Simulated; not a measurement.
# I-43d (COD entry) Si3N4, size series (28 atoms): cost and accuracy of settings, part 2 of 2

One fixed geometry of I-43d (COD entry) Si3N4, size series (28 atoms) is solved on a ladder of settings. A setting counts as converged where the r.m.s. difference of forces stays under 1 % of the r.m.s. force.

Kohn-Sham DFT, PBE, PAW (set soft_2), plane waves.

So far. Step 10 (Support functions high): Forces differ from the reference by 0.28 meV/Å r.m.s., 0.029 % of their size, well within a tolerance of 1 %; the energy by -3.0 meV/atom. It took 2.5 min and 15 cycles; the reference's time can't be set against it, since the two runs asked for unlike analyses. Step 11 (A changed input): The fault in the input: an unknown functional (hamiltonian.xc = "gga"). The fix is to type the functional by a name that the program lists.

**13. What the reference run shows (continued)**

ELF in the ac plane at fractional y = 0.254, with atoms of Si and N within 0.2 Å of it. It is the smooth field of the valence electrons, not physical close to the nuclei.

Values, 10 rows by 16 columns, each cell a mean:
```
0.18 0.18 0.28 0.25 0.15 0.07 0.10 0.17 0.19 0.15 0.08 0.11 0.22 0.29 0.25 0.17
0.23 0.56 0.80 0.77 0.72 0.51 0.17 0.05 0.04 0.08 0.32 0.65 0.76 0.80 0.72 0.30
0.33 0.75 0.78 0.45 0.60 0.79 0.49 0.09 0.03 0.21 0.67 0.78 0.51 0.64 0.80 0.52
0.12 0.47 0.77 0.76 0.77 0.69 0.32 0.06 0.03 0.12 0.48 0.76 0.79 0.79 0.64 0.23
0.04 0.17 0.44 0.55 0.48 0.31 0.13 0.04 0.03 0.07 0.20 0.39 0.51 0.51 0.31 0.08
0.03 0.08 0.29 0.56 0.70 0.67 0.40 0.10 0.05 0.22 0.56 0.72 0.66 0.46 0.18 0.05
0.04 0.20 0.60 0.76 0.61 0.69 0.71 0.35 0.20 0.56 0.75 0.60 0.70 0.74 0.40 0.08
0.04 0.20 0.62 0.79 0.62 0.72 0.85 0.55 0.32 0.75 0.83 0.61 0.72 0.76 0.39 0.07
0.07 0.07 0.18 0.44 0.61 0.67 0.56 0.24 0.22 0.34 0.65 0.66 0.55 0.29 0.09 0.07
0.25 0.20 0.10 0.05 0.09 0.15 0.21 0.22 0.23 0.22 0.19 0.12 0.06 0.07 0.18 0.26
```
Columns run along a (6.5 Å), rows up along c (6.5 Å). Atoms in or near the plane, at fractional coordinates: Si at (0.50, 0.13), Si at (0.00, 0.88), N at (0.28, 0.29), N at (0.72, 0.29), N at (0.22, 0.71).

Mean intrinsic-atomic-orbital charges: N -1.04, Si +1.39 e. The largest share in the top eV of filled states is N p (95 % of the projected weight), and in the lowest eV of empty states Si p (59 % of the projected weight).

**14. Local order**

Bonds and neighbours are counted at the geometry of the runs.

Density 3.43 g/cm³, 9.694 Å³ an atom.

Pair distribution functions g(r), in bins of 0.1 Å:

```csv
r (Å),total,N-N,N-Si,Si-Si
1.55,0.00,0.00,0.00,0.00
1.65,0.79,0.00,1.60,0.00
1.75,6.81,0.00,13.90,0.00
1.85,0.99,0.00,2.03,0.00
1.95,0.00,0.00,0.00,0.00
2.05,0.00,0.00,0.00,0.00
2.15,0.00,0.00,0.00,0.00
2.25,0.00,0.00,0.00,0.00
2.35,0.00,0.00,0.00,0.00
2.45,0.00,0.00,0.00,0.00
2.55,0.00,0.00,0.00,0.00
2.65,0.00,0.00,0.00,0.00
2.75,0.79,2.42,0.00,0.00
2.85,4.34,13.30,0.00,0.00
2.95,1.71,2.56,0.00,4.77
3.05,1.90,0.00,0.00,10.30
3.15,1.15,0.00,2.13,0.61
3.25,1.53,0.00,3.13,0.00
3.35,1.12,0.00,2.28,0.00
3.45,1.12,0.00,2.28,0.00
3.55,0.48,0.00,0.09,2.36
3.65,1.41,2.29,0.25,2.92
3.75,1.53,0.73,2.55,0.22
3.85,0.49,0.00,1.00,0.00
3.95,0.00,0.00,0.00,0.00
4.05,0.03,0.00,0.07,0.00
4.15,1.02,0.00,2.08,0.00
4.25,2.07,1.02,3.56,0.00
4.35,1.58,3.32,0.36,1.73
4.45,1.86,0.00,1.81,5.30
4.55,0.48,0.00,0.88,0.29
4.65,0.00,0.00,0.00,0.00
4.75,0.00,0.00,0.00,0.00
4.85,1.37,4.21,0.00,0.00
4.95,0.84,2.57,0.00,0.00
5.05,0.04,0.00,0.09,0.00
5.15,0.79,0.00,1.61,0.00
5.25,0.32,0.12,0.57,0.00
5.35,1.85,3.64,1.30,0.10
5.45,1.39,1.83,0.64,2.62
5.55,1.97,1.31,1.57,4.19
5.65,1.94,2.13,1.62,2.45
5.75,0.76,0.10,1.39,0.27
5.85,1.19,1.92,0.53,1.67
```

Bonds by pair of elements; cutoffs follow the first minimum of g(r), held within bounds set by covalent radii, and pairs that aren't listed don't count as bonded:

```csv
pair A-B,cutoff (Å),bonds,mean length (Å),spread (Å),shortest (Å),B about A,A about B
N-Si,2.22,48,1.75,0.036,1.67,3,4
```

How many atoms have how many bonded neighbours:

```csv
element,mean,3,4
N,3,16,0
Si,4,0,12
```

Rings of the network by King's shortest-path rule, up to 12 atoms, one path for each pair of neighbours; H, halogens, alkali and alkaline-earth atoms are left out, and the last column divides by all other atoms, bonded or not:

```csv
ring size (atoms),rings,per network atom
8,54,1.93
```

For some of the pairs, g(r) has its first main peak near 2.85 Å (N-N), 1.75 Å (N-Si) and 3.03 Å (Si-Si). By these cutoffs all N atoms have 3 and all Si atoms have 4 bonded neighbours. All rings counted have 8 atoms.

The surroundings of Si4, picked at random, nearest first, numbered as they follow in the input and with coordinates relative to it.

```csv
atom,x,y,z,distance (Å),bonds,intrinsic-atomic-orbital charge (e),Fx,Fy,Fz (eV/Å)
Si4,0.00,0.00,0.00,0.00,4,1.39,-0.86,0.78,-0.76
N19,0.98,-0.19,1.41,1.73,3,-1.06,0.41,1.46,-0.95
N15,-1.05,-1.38,-0.22,1.75,3,-1.04,0.24,-0.35,0.36
N25,1.00,0.22,-1.43,1.76,3,-1.04,-0.29,0.43,0.26
N22,-1.01,1.49,0.20,1.81,3,-1.04,0.65,-0.95,-0.64
Si11,0.80,-1.56,2.34,2.92,4,1.41,-0.37,-0.90,3.03
Si8,2.41,-0.79,-1.61,3.00,4,1.40,0.74,1.44,-2.11
Si6,2.40,0.86,1.60,3.01,4,1.40,1.05,-0.80,-0.25
Si5,-0.74,2.46,1.59,3.02,4,1.39,-1.54,0.57,1.02
Si7,-0.86,-2.41,-1.60,3.02,4,1.39,0.89,0.84,-1.40
Si10,-2.41,1.68,-0.82,3.05,4,1.38,-0.83,-1.19,-0.38
Si12,0.79,1.64,-2.45,3.06,4,1.38,0.72,-0.34,-0.41
Si9,-2.49,-1.64,0.78,3.08,4,1.38,1.27,1.33,0.95
N24,2.63,-1.74,-0.26,3.17,3,-1.06,-1.04,-2.37,1.33
N20,-2.59,0.20,-1.85,3.19,3,-1.04,-0.98,0.77,0.92
N26,-2.66,-0.18,1.77,3.20,3,-1.05,0.26,-0.33,0.26
N13,2.62,1.86,0.21,3.22,3,-1.04,0.19,0.53,-1.15
```

The column of bonds counts only the pairs N-Si within 2.22 Å; other neighbours, such as metal atoms beside each other in a compound, aren't counted, and periodic images can show an atom twice.

**15. Outcome**

* free energy per atom: -492.8549 eV/atom
* density: 3.433 g/cm³
* pressure: 2.743 GPa
* r.m.s. force component: 0.96 eV/Å
* gap (highest filled to lowest empty level): 3.745 eV
* wall time of the 9 DFT runs: 4.3 min

Tightening the reference moves its forces by 0.024 % with a cutoff of 500 eV and 0.26 % with the k-mesh 3×3×3, within the tolerance. Of the other numerical variants, support functions high (0.029 %) and support functions medium (0.053 %) stay within 1 % of the reference; Γ point alone (22 %) lies over 1 %. Among the changes of functional, dispersion, potentials or spin set against this reference, functional r2SCAN (500 eV) moves the forces most, by 42 meV/Å r.m.s. (4.3 %). At 28 atoms the fastest of the runs at a preset level, support functions medium, takes roughly 11 times the time of plane waves (whose run also made extra analyses, so the like-for-like ratio is larger), in 9 SCF cycles against 7. Differences between support functions and plane waves include what basis error the plane-wave run still has.

The highest filled and lowest empty levels differ by 3.75 eV (on the run's k-points); a semilocal functional tends to put such gaps too low. Counting bonds as in the table, all N atoms have 3 and all Si atoms have 4 bonded neighbours.

What to keep in mind: The geometry starts from published positions, was displaced at random and isn't relaxed at this level: its force components are 0.96 eV/Å r.m.s. The stress is far from hydrostatic: its diagonal is 0.4, 3.4, 4.4 GPa, compression counted positive. The pressure of 2.7 GPa belongs to a cell and atoms that aren't relaxed at this level.

Measured cost of this study's runs, whether or not they are used above (Si3N4, 28 atoms), all on 4 threads of Arm Neoverse V2, shared host:

| run | level | k-mesh | cutoff | wall time |
| --- | --- | --- | --- | --- |
| SCF and DOS | PBE | 2×2×2 | 420 eV | 4.7 s |
| SCF and DOS | PBE | 3×3×3 | 420 eV | 14 s |
| SCF and DOS (altered settings) | PBE | 1×1×1 | 420 eV | 1.4 s |
| SCF and DOS | LDA | 2×2×2 | 420 eV | 4.3 s |
| SCF | PBE, medium-accuracy support functions | 2×2×2 | 420 eV | 50 s |
| SCF and DOS | r2SCAN | 2×2×2 | 500 eV | 10 s |
| SCF and DOS | PBE | 2×2×2 | 1240 eV | 19 s |
| SCF and DOS | PBE | 2×2×2 | 500 eV | 5.2 s |
| SCF | PBE, high-accuracy support functions | 2×2×2 | 420 eV | 2.5 min |

[Logs are printed without paths, hosts, clocks, repeated set-up lines and the standing remarks that a program may print on its own settings, such as how far it seeks lower states.]

[Hosts, paths, dates, database ids (printed as entryN), source tags and the programs' standing remarks are cut or masked in the printed files.]
